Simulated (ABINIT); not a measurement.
# Quasiparticle gap of Ag3SI (R3) in ABINIT, part 2 of 3

Wanted: ground state, empty states, screening and self-energy for Ag3SI (R3).

ABINIT 10.8.3; LDA and many-body steps on it, plane waves. Known limits of the many-body steps: not at the basis limit; mesh may overstate the screening; d shell near the gap, gap tends to lie low; no spin-orbit coupling; coarse k mesh.

So far. Step 2 (Ground state): The gap is indirect, with the least direct gap 0.39 eV higher.

### 3. Bands along the symmetry lines

Level of this step: DFT, LDA, plane waves, norm-conserving pseudopotentials (ABINIT).

Levels along a band path, at the cheap level, show where the edges lie and whether the meshes to come will hold them.

The input, run.abi:

```
acell 3*1.0 Angstrom
rprim 
  3.441686693909 1.987058739195 2.810125418200
  -3.441686693909 1.987058739195 2.810125418200
  0.000000000000 -3.974117478390 2.810125418200
ntypat 3
znucl 47 16 53
natom 5
typat 1 1 1 2 3
xred 
  0.530000000000 0.889500000000 0.017500000000
  0.017500000000 0.530000000000 0.889500000000
  0.889500000000 0.017500000000 0.530000000000
  0.031900000000 0.031900000000 0.031900000000
  0.500000000000 0.500000000000 0.500000000000
pp_dirpath "pseudos"
pseudos "Ag.upf, S.upf, I.upf"
ecut 39
iscf -2
irdden 1
kptopt 0
nkpt 31
kpt 
  0.00000000 0.00000000 0.00000000
  0.12500000 0.12500000 0.12500000
  0.25000000 0.25000000 0.25000000
  0.37500000 0.37500000 0.37500000
  0.50000000 0.50000000 0.50000000
  0.50000000 0.50000000 0.50000000
  0.50000000 0.50000000 0.50000000
  0.50000000 0.50000000 0.50000000
  0.50000000 0.50000000 0.50000000
  0.50000000 -0.50000000 0.50000000
  0.50000000 -0.37500000 0.37500000
  0.50000000 -0.25000000 0.25000000
  0.50000000 -0.12500000 0.12500000
  0.50000000 0.00000000 0.00000000
  0.37500000 0.00000000 0.00000000
  0.25000000 0.00000000 0.00000000
  0.12500000 0.00000000 0.00000000
  0.00000000 0.00000000 0.00000000
  0.12500000 -0.12500000 0.00000000
  0.25000000 -0.25000000 0.00000000
  0.37500000 -0.37500000 0.00000000
  0.50000000 -0.50000000 -0.00000000
  0.50000000 0.00000000 0.50000000
  0.50000000 0.00000000 0.50000000
  0.50000000 0.00000000 0.50000000
  0.50000000 0.00000000 0.50000000
  0.50000000 0.00000000 0.50000000
  0.37500000 0.00000000 0.37500000
  0.25000000 0.00000000 0.25000000
  0.12500000 0.00000000 0.12500000
  0.00000000 0.00000000 0.00000000
istwfk *1
nband 42
nbdbuf 2
tolwfr 1e-08
nstep 40
prtwf 0
prtvol 0
indata_prefix "in"
outdata_prefix "out"
tmpdata_prefix "tmp"
```

On the command line:

```sh
OMP_NUM_THREADS=1 mpirun -n 4 abinit run.abi > log
```

Numbers of over 12 decimals in the logs are rounded to 6 here.

What it wrote:

```text
.Version 10.8.3 of ABINIT. v10.8.2 released Aug 2026.

 Symmetries : space group R3 (#146); Bravais hR (rhombohedral)
[... echo of the input left out ...]
== DATASET  1 ==================================================================
-   mpi_nproc: 4, omp_nthreads: 1 (-1 if OMP is not activated)

--- !DatasetInfo
iteration_state: {dtset: 1, }
dimensions: {natom: 5, nkpt: 31, mband: 42, nsppol: 1, nspinor: 1, nspden: 1, mpw: 9104, }
cutoff_energies: {ecut:  39.0, pawecutdg:  -1.0, }
electrons: {nelect:   7.00000000E+01, charge:   0.00000000E+00, occopt:   1.00000000E+00, tsmear:   1.00000000E-02, }

 Real(R)+Recip(G) space primitive vectors, cartesian coordinates (Bohr,Bohr^-1):
 R(1)=  6.5038453  3.7549968  5.3103674  G(1)=  0.0768776  0.0443853  0.0627703
 R(2)= -6.5038453  3.7549968  5.3103674  G(2)= -0.0768776  0.0443853  0.0627703
 R(3)=  0.0000000 -7.5099936  5.3103674  G(3)=  0.0000000 -0.0887706  0.0627703
 Unit cell volume ucvol=  7.7813615E+02 bohr^3
 Angles (23,13,12)=  9.00000000E+01  9.00000000E+01  9.00000000E+01 degrees

 getcut: wavevector=  0.0000  0.0000  0.0000  ngfft=  54  54  54
         ecut(hartree)=     39.000   => boxcut(ratio)=   2.08839

--- Pseudopotential description ------------------------------------------------
- Ag Generated using ONCVPSP code by D. R. Hamann
- 47.00000  19.00000  180309                  znucl, zion, pspdat
12 -1012 2 -1 1484                            pspcod,pspxc,lmax,lloc,mmax
     nproj     2     2     2
  pspatm : epsatm=   27.75151743
         --- l  ekb(1:nproj) -->
             0    9.563916   -0.377404
             1    3.385278   -0.142579
             2   -1.707172   -0.417657
 pspatm: atomic psp has been read  and splines computed

- S Generated using ONCVPSP code by D. R. Hamann
- 16.00000   6.00000  180309                  znucl, zion, pspdat
12 -1012 2 -1 1132                            pspcod,pspxc,lmax,lloc,mmax
     nproj     2     2     2
  pspatm : epsatm=    8.64647033
         --- l  ekb(1:nproj) -->
[...]
pspatm: atomic psp has been read  and splines computed

- I Generated using ONCVPSP code by D. R. Hamann
- 53.00000   7.00000  180309                  znucl, zion, pspdat
12 -1012 2 -1 1182                            pspcod,pspxc,lmax,lloc,mmax
     nproj     2     2     2
  pspatm : epsatm=   17.18700033
         --- l  ekb(1:nproj) -->
[...]
pspatm: atomic psp has been read  and splines computed

--------------------------------------------------------------------------------

================================================================================
 prteigrs : about to open file out_EIG
 Non-SCF case, kpt    1 (  0.00000  0.00000  0.00000), residuals and eigenvalues=
  8.52E-09  5.49E-09  7.86E-09  5.72E-09  4.56E-09  7.47E-09  3.06E-09  8.76E-09
  4.33E-09  4.32E-09  8.08E-09  8.73E-09  1.81E-09  7.48E-09  4.19E-09  6.26E-09
[...]
Non-SCF case, kpt   30 (  0.12500  0.00000  0.12500), residuals and eigenvalues=
[...]
Non-SCF case, kpt   31 (  0.00000  0.00000  0.00000), residuals and eigenvalues=
[...]
1.1372E-01  1.2004E-01  1.8021E-01  1.8525E-01  1.8525E-01  2.1864E-01
  2.7991E-01  2.7991E-01  4.6469E-01  4.7316E-01  4.7316E-01  4.9037E-01

--- !ResultsGS
iteration_state: {dtset: 1, }
comment   : Summary of ground state results
lattice_vectors:
- [  6.5038453,   3.7549968,   5.3103674, ]
- [ -6.5038453,   3.7549968,   5.3103674, ]
- [  0.0000000,  -7.5099936,   5.3103674, ]
lattice_lengths: [   9.19783,    9.19783,    9.19783, ]
lattice_angles: [ 90.000,  90.000,  90.000, ] # degrees, (23, 13, 12)
lattice_volume:   7.7813615E+02
convergence: {deltae:  0.000E+00, res2:  0.000E+00, residm:  9.982E-09, diffor:  0.000E+00, }
etotal    :  -4.89034552E+02
entropy   :   0.00000000E+00
fermie    :   1.99526648E-01
cartesian_stress_tensor: null
pressure_GPa: null
xred      :
- [  5.3000E-01,   8.8950E-01,   1.7500E-02, Ag]
- [  1.7500E-02,   5.3000E-01,   8.8950E-01, Ag]
- [  8.8950E-01,   1.7500E-02,   5.3000E-01, Ag]
- [  3.1900E-02,   3.1900E-02,   3.1900E-02,  S]
- [  5.0000E-01,   5.0000E-01,   5.0000E-01,  I]
cartesian_forces: null
force_length_stats: {min: null, max: null, mean: null, }

 Integrated electronic density in atomic spheres:
 ------------------------------------------------
 Atom  Sphere_radius  Integrated_density
[...]
================================================================================

 ----iterations are completed or convergence reached----

 Mean square residual over all n,k,spin=   58.932E-10; max=  99.820E-10
 reduced coordinates (array xred) for    5 atoms
[...]
0.031900000000      0.031900000000      0.031900000000
       0.500000000000      0.500000000000      0.500000000000

 cartesian coordinates (angstrom) at end:
    1     -1.237286     2.751083     4.038150
    2     -1.763864    -2.447063     4.038150
    3      3.001151    -0.304020     4.038150
    4     -0.000000    -0.000000     0.268929
    5      0.000000     0.000000     4.215188
 length scales=  1.889726125908  1.889726125908  1.889726125908 bohr
              =  1.000000000000  1.000000000000  1.000000000000 angstroms
 prteigrs : about to open file out_EIG
 Eigenvalues (hartree) for nkpt=  31  k points:
 kpt#   1, nband= 42, wtk=  1.00000, kpt=  0.0000  0.0000  0.0000 (reduced coord)
[...]
kpt#   2, nband= 42, wtk=  1.00000, kpt=  0.1250  0.1250  0.1250 (reduced coord)
[...]
kpt#   3, nband= 42, wtk=  1.00000, kpt=  0.2500  0.2500  0.2500 (reduced coord)
[...]
kpt#  30, nband= 42, wtk=  1.00000, kpt=  0.1250  0.0000  0.1250 (reduced coord)
[...]
0.46735    0.47358
 kpt#  31, nband= 42, wtk=  1.00000, kpt=  0.0000  0.0000  0.0000 (reduced coord)
[...]
0.08247    0.08856    0.09768    0.09768    0.10143    0.11372    0.11372    0.12004
   0.18021    0.18525    0.18525    0.21864    0.27991    0.27991    0.46469    0.47316
   0.47316    0.49037

== END DATASET(S) ==============================================================
================================================================================

 -outvars: echo values of variables after computation  --------
            nband          42
             nkpt          31
          spgroup         146
 [... the other variables as echoed above ...]

 Calculation completed.
```

Wall time 72 s (4 MPI ranks of Arm Neoverse V2, shared host); peak memory 0.49 GiB; 4.8 min of CPU time.

Numbers from this step:

```yaml
gap: 0.4827 eV
k_of_the_valence_top: 0.375, -0.375, 0
k_of_the_conduction_bottom: 0, 0, 0
least_direct_gap: 0.9086 eV
```

The gap is 0.483 eV, −0.037 eV from the run before at this level.

Electronic bands along the path, in eV, zero at the top of the highest filled band:

```
     point  band 32  band 33  band 34  band 35  band 36  band 37  band 38  band 39
         Γ    -2.20    -0.56    -0.43    -0.43     0.48     2.15     2.15     7.18
   halfway    -2.14    -1.32    -0.35    -0.14     2.75     4.00     4.16     4.35
         T    -2.54    -1.34    -1.27    -1.27     4.13     4.64     4.64     6.45
jump to H2    -2.54    -1.34    -1.27    -1.27     4.13     4.64     4.64     6.45
jump to H0    -2.54    -1.34    -1.27    -1.27     4.13     4.64     4.64     6.45
   halfway    -1.86    -1.51    -0.51    -0.08     3.02     3.68     4.03     4.59
         L    -1.42    -1.27    -0.93    -0.54     2.99     3.42     3.70     4.31
   halfway    -1.84    -1.09    -0.64    -0.43     1.81     2.44     3.37     5.51
         Γ    -2.20    -0.56    -0.43    -0.43     0.48     2.15     2.15     7.18
   halfway    -1.72    -1.25    -0.57    -0.15     2.11     3.09     3.96     5.01
        S0    -1.04    -0.68    -0.34    -0.04     1.70     2.12     4.64     4.88
jump to S2    -1.04    -0.68    -0.34    -0.04     1.70     2.12     4.64     4.88
 jump to F    -1.04    -0.68    -0.34    -0.04     1.70     2.12     4.64     4.88
   halfway    -1.68    -1.01    -0.64    -0.16     2.06     3.08     3.95     4.93
         Γ    -2.20    -0.56    -0.43    -0.43     0.48     2.15     2.15     7.18
```

### 4. Empty states on the mesh, 2×2×2 mesh, 415 bands

The sums over transitions need many empty states on a uniform mesh; this step solves for them.

The input, run.abi:

```
acell 3*1.0 Angstrom
rprim 
  3.441686693909 1.987058739195 2.810125418200
  -3.441686693909 1.987058739195 2.810125418200
  0.000000000000 -3.974117478390 2.810125418200
ntypat 3
znucl 47 16 53
natom 5
typat 1 1 1 2 3
xred 
  0.530000000000 0.889500000000 0.017500000000
  0.017500000000 0.530000000000 0.889500000000
  0.889500000000 0.017500000000 0.530000000000
  0.031900000000 0.031900000000 0.031900000000
  0.500000000000 0.500000000000 0.500000000000
pp_dirpath "pseudos"
pseudos "Ag.upf, S.upf, I.upf"
ecut 39
ngkpt 2 2 2
nshiftk 1
shiftk 0 0 0
kptopt 1
chksymbreak 0
iscf -2
irdden 1
istwfk *1
nband 415
nbdbuf 36
tolwfr 1e-09
nstep 60
prtvol 0
indata_prefix "in"
outdata_prefix "out"
tmpdata_prefix "tmp"
```

What it wrote:

```text
.Version 10.8.3 of ABINIT. v10.8.2 released Aug 2026.

 Symmetries : space group R3 (#146); Bravais hR (rhombohedral)
[... echo of the input left out ...]
== DATASET  1 ==================================================================
-   mpi_nproc: 4, omp_nthreads: 1 (-1 if OMP is not activated)

--- !DatasetInfo
iteration_state: {dtset: 1, }
dimensions: {natom: 5, nkpt: 4, mband: 415, nsppol: 1, nspinor: 1, nspden: 1, mpw: 9104, }
cutoff_energies: {ecut:  39.0, pawecutdg:  -1.0, }
electrons: {nelect:   7.00000000E+01, charge:   0.00000000E+00, occopt:   1.00000000E+00, tsmear:   1.00000000E-02, }

 Real(R)+Recip(G) space primitive vectors, cartesian coordinates (Bohr,Bohr^-1):
 R(1)=  6.5038453  3.7549968  5.3103674  G(1)=  0.0768776  0.0443853  0.0627703
 R(2)= -6.5038453  3.7549968  5.3103674  G(2)= -0.0768776  0.0443853  0.0627703
 R(3)=  0.0000000 -7.5099936  5.3103674  G(3)=  0.0000000 -0.0887706  0.0627703
 Unit cell volume ucvol=  7.7813615E+02 bohr^3
 Angles (23,13,12)=  9.00000000E+01  9.00000000E+01  9.00000000E+01 degrees

 getcut: wavevector=  0.0000  0.0000  0.0000  ngfft=  54  54  54
         ecut(hartree)=     39.000   => boxcut(ratio)=   2.08839

--- Pseudopotential description ------------------------------------------------
- Ag Generated using ONCVPSP code by D. R. Hamann
- 47.00000  19.00000  180309                  znucl, zion, pspdat
12 -1012 2 -1 1484                            pspcod,pspxc,lmax,lloc,mmax
     nproj     2     2     2
  pspatm : epsatm=   27.75151743
         --- l  ekb(1:nproj) -->
             0    9.563916   -0.377404
             1    3.385278   -0.142579
             2   -1.707172   -0.417657
 pspatm: atomic psp has been read  and splines computed

- S Generated using ONCVPSP code by D. R. Hamann
- 16.00000   6.00000  180309                  znucl, zion, pspdat
12 -1012 2 -1 1132                            pspcod,pspxc,lmax,lloc,mmax
     nproj     2     2     2
  pspatm : epsatm=    8.64647033
         --- l  ekb(1:nproj) -->
[...]
pspatm: atomic psp has been read  and splines computed

- I Generated using ONCVPSP code by D. R. Hamann
- 53.00000   7.00000  180309                  znucl, zion, pspdat
12 -1012 2 -1 1182                            pspcod,pspxc,lmax,lloc,mmax
     nproj     2     2     2
  pspatm : epsatm=   17.18700033
         --- l  ekb(1:nproj) -->
[...]
pspatm: atomic psp has been read  and splines computed

--------------------------------------------------------------------------------

================================================================================
 prteigrs : about to open file out_EIG
 Non-SCF case, kpt    1 (  0.00000  0.00000  0.00000), residuals and eigenvalues=
  1.49E-10  6.61E-11  3.03E-10  1.49E-10  1.31E-10  9.53E-11  1.03E-10  1.76E-10
  1.59E-10  2.06E-10  1.64E-10  1.34E-10  2.32E-10  6.91E-10  4.80E-10  8.18E-10
  6.37E-10  4.87E-10  4.51E-10  8.47E-10  7.46E-10  8.88E-10  5.66E-10  3.39E-11
[...]
3.01E-04  1.77E-04  1.84E-04  7.98E-04  1.76E-04  1.10E-03  4.84E-04
 -3.1300E+00 -3.1298E+00 -3.1298E+00 -1.7928E+00 -1.7924E+00 -1.7924E+00
 -1.7910E+00 -1.7910E+00 -1.7908E+00 -1.7906E+00 -1.7906E+00 -1.7904E+00
 -2.7865E-01 -2.5106E-01  3.3430E-02  3.3430E-02  3.5118E-02  5.1818E-02
[...]
4.4692E+00  4.4707E+00  4.4708E+00  4.4772E+00  4.4909E+00  4.4909E+00
  4.4914E+00  4.5215E+00  4.5225E+00  4.5247E+00  4.5406E+00  4.5427E+00
  4.5499E+00
 prteigrs : prtvol=0 or 1, do not print more k-points.

--- !ResultsGS
iteration_state: {dtset: 1, }
comment   : Summary of ground state results
lattice_vectors:
- [  6.5038453,   3.7549968,   5.3103674, ]
- [ -6.5038453,   3.7549968,   5.3103674, ]
- [  0.0000000,  -7.5099936,   5.3103674, ]
lattice_lengths: [   9.19783,    9.19783,    9.19783, ]
lattice_angles: [ 90.000,  90.000,  90.000, ] # degrees, (23, 13, 12)
lattice_volume:   7.7813615E+02
convergence: {deltae:  0.000E+00, res2:  0.000E+00, residm:  9.998E-10, diffor:  0.000E+00, }
etotal    :  -4.89034552E+02
entropy   :   0.00000000E+00
fermie    :   1.99526648E-01
cartesian_stress_tensor: null
pressure_GPa: null
xred      :
- [  5.3000E-01,   8.8950E-01,   1.7500E-02, Ag]
- [  1.7500E-02,   5.3000E-01,   8.8950E-01, Ag]
- [  8.8950E-01,   1.7500E-02,   5.3000E-01, Ag]
- [  3.1900E-02,   3.1900E-02,   3.1900E-02,  S]
- [  5.0000E-01,   5.0000E-01,   5.0000E-01,  I]
cartesian_forces: null
force_length_stats: {min: null, max: null, mean: null, }

 Integrated electronic density in atomic spheres:
 ------------------------------------------------
 Atom  Sphere_radius  Integrated_density
[...]
================================================================================

 ----iterations are completed or convergence reached----

 Mean square residual over all n,k,spin=   38.512E-11; max=  99.976E-11
 reduced coordinates (array xred) for    5 atoms
[...]
0.031900000000      0.031900000000      0.031900000000
       0.500000000000      0.500000000000      0.500000000000

 cartesian coordinates (angstrom) at end:
    1     -1.237286     2.751083     4.038150
    2     -1.763864    -2.447063     4.038150
    3      3.001151    -0.304020     4.038150
    4     -0.000000    -0.000000     0.268929
    5      0.000000     0.000000     4.215188
 length scales=  1.889726125908  1.889726125908  1.889726125908 bohr
              =  1.000000000000  1.000000000000  1.000000000000 angstroms
 prteigrs : about to open file out_EIG
 Eigenvalues (hartree) for nkpt=   4  k points:
 kpt#   1, nband=415, wtk=  0.12500, kpt=  0.0000  0.0000  0.0000 (reduced coord)
[...]
4.38707    4.38707    4.41480    4.41480    4.41767    4.42827    4.42827    4.43930
   4.44844    4.44844    4.46923    4.47074    4.47076    4.47716    4.49088    4.49090
   4.49136    4.52149    4.52245    4.52470    4.54065    4.54269    4.54990
 prteigrs : prtvol=0 or 1, do not print more k-points.

== END DATASET(S) ==============================================================
================================================================================

 -outvars: echo values of variables after computation  --------
            nband         415
             nkpt           4
          spgroup         146
 [... the other variables as echoed above ...]

 Calculation completed.
```

It took 4 min on 4 MPI ranks; peak memory 0.66 GiB.

This step gave:

```
gap                                                           : 0.5200 eV
k of the valence top                                          : 0.5, 0.5, 0
k of the conduction bottom                                    : 0, 0, 0
least direct gap                                              : 0.9086 eV
k points computed                                             : 4
lowest point of the top converged band, above the valence top : 110.8257 eV
```

On this mesh the gap is 0.520 eV.

### 5. Screening, 2×2×2 mesh, 379 bands, screening to 217.7 eV

The RPA dielectric matrix is built and inverted for each q.

This step: RPA screening on LDA, plane waves, norm-conserving pseudopotentials.

run.abi: that of step 4 with these lines changed.

```diff
@@ -23,10 +23,11 @@
 chksymbreak 0
-iscf -2
-irdden 1
 istwfk *1
-nband 415
-nbdbuf 36
-tolwfr 1e-09
-nstep 60
-prtvol 0
+occopt 1
+irdwfk 1
+optdriver 3
+nband 379
+ecuteps 8
+inclvkb 2
+awtr 1
+symchi 1
 indata_prefix "in"
```

What it wrote:

```text
.Version 10.8.3 of ABINIT. v10.8.2 released Aug 2026.

 Symmetries : space group R3 (#146); Bravais hR (rhombohedral)
[... echo of the input left out ...]
== DATASET  1 ==================================================================
-   mpi_nproc: 4, omp_nthreads: 1 (-1 if OMP is not activated)

--- !DatasetInfo
iteration_state: {dtset: 1, }
dimensions: {natom: 5, nkpt: 4, mband: 379, nsppol: 1, nspinor: 1, nspden: 1, mpw: 9104, }
cutoff_energies: {ecut:  39.0, pawecutdg:  -1.0, }
electrons: {nelect:   7.00000000E+01, charge:   0.00000000E+00, occopt:   1.00000000E+00, tsmear:   1.00000000E-02, }

 SCREENING: Calculation of the susceptibility and dielectric matrices

 Based on a program developped by R.W. Godby, V. Olevano, G. Onida, and L. Reining.
 Incorporated in ABINIT by V. Olevano, G.-M. Rignanese, and M. Torrent.
.Using double precision arithmetic ; gwpc =  8

[... cell and pseudopotentials left out ...]
--------------------------------------------------------------------------------

 ==== K-mesh for the wavefunctions ====
 Number of points in the irreducible wedge :     4
[... list of points left out ...]
 Together with  3 symmetry operations and time-reversal symmetry
 yields     8 points in the full Brillouin Zone.

 ==== Q-mesh for the screening function ====
 Number of points in the irreducible wedge :     4
[... list of points left out ...]
 Together with  3 symmetry operations and time-reversal symmetry
 yields     8 points in the full Brillouin Zone.

 setmesh: FFT mesh size selected  =    40x   40x   40
          total number of points  =        64000

 vcoul_init : cutoff-mode = AUXILIARY_FUNCTION
 q-points for optical limit:   1
     1)      0.000010    0.000020    0.000030

- screening: taking advantage of time-reversal symmetry
- Maximum band index for partially occupied states nbvw = 35
- Remaining bands to be divided among processors   nbcw = 344
- Number of bands treated by each node ~86

 Number of electrons calculated from density =   70.0000; Expected =   70.0000
 average of density, n =  0.089959
 r_s =    1.3845
 omega_plasma =   28.9319 [eV]

 calculating chi0 at frequencies [eV] :
  1    0.000000E+00    0.000000E+00
  2    0.000000E+00    2.893189E+01

--------------------------------------------------------------------------------
  q-point number  1        q = ( 0.000000, 0.000000, 0.000000) [r.l.u.]
--------------------------------------------------------------------------------
[... chi0 elements left out ...]
 For q-point:  0.000010 0.000020 0.000030
  dielectric constant =  27.2996
  dielectric constant without local fields =  29.6023

  Average fulfillment of the sum rule on Im[epsilon] for q-point    1 :     79.07  [%]
[... wings left out ...]
  q-point number  2        q = ( 0.500000, 0.000000, 0.000000) [r.l.u.]
--------------------------------------------------------------------------------
[... chi0 elements left out ...]
  Average fulfillment of the sum rule on Im[epsilon] for q-point    2 :     83.51  [%]

 [... 2 further q-points ...]
```

Elapsed: 3.5 min, on 4 MPI ranks; peak memory 2.7 GiB; 14 min of CPU time.

Numbers from this step:

```yaml
eps_infinity_with_local_fields_on_this_mesh_along_the_program_s_q_direction: 27.30
the_same_without_local_fields: 29.60
plasma_frequency: 28.93 eV
plane_waves_in_the_screening_matrix: 847
```

Local fields lower ε∞ by 8 %. On a Γ-centred mesh this coarse the value itself is usually too large, while a short band sum pulls it down.

(Part 2 of 3 ends here.)

[Paths, hosts, dates, memory and timing lines, banners, echoed tables and standing remarks are left out of the program output.]

[Logs are printed without paths, hosts, clocks, repeated set-up lines and the standing remarks that a program may print on its own settings, such as how far it seeks lower states.]

[Runs of the session that timed out or met a known fault of the program may be left out.]

[Hosts, paths, dates, database ids (printed as entryN), source tags and the programs' standing remarks are cut or masked in the printed files.]

[G0W0 gaps are taken among the corrected bands and points alone; a level outside them can change the order at an edge.]

[Where the unnamed code stands beside ABINIT at settings called matched, ABINIT's density can come from a denser mesh and the files from another edition; pairs whose starting gaps differed by over 0.03 eV were left out, so agreement reads better than it is.]
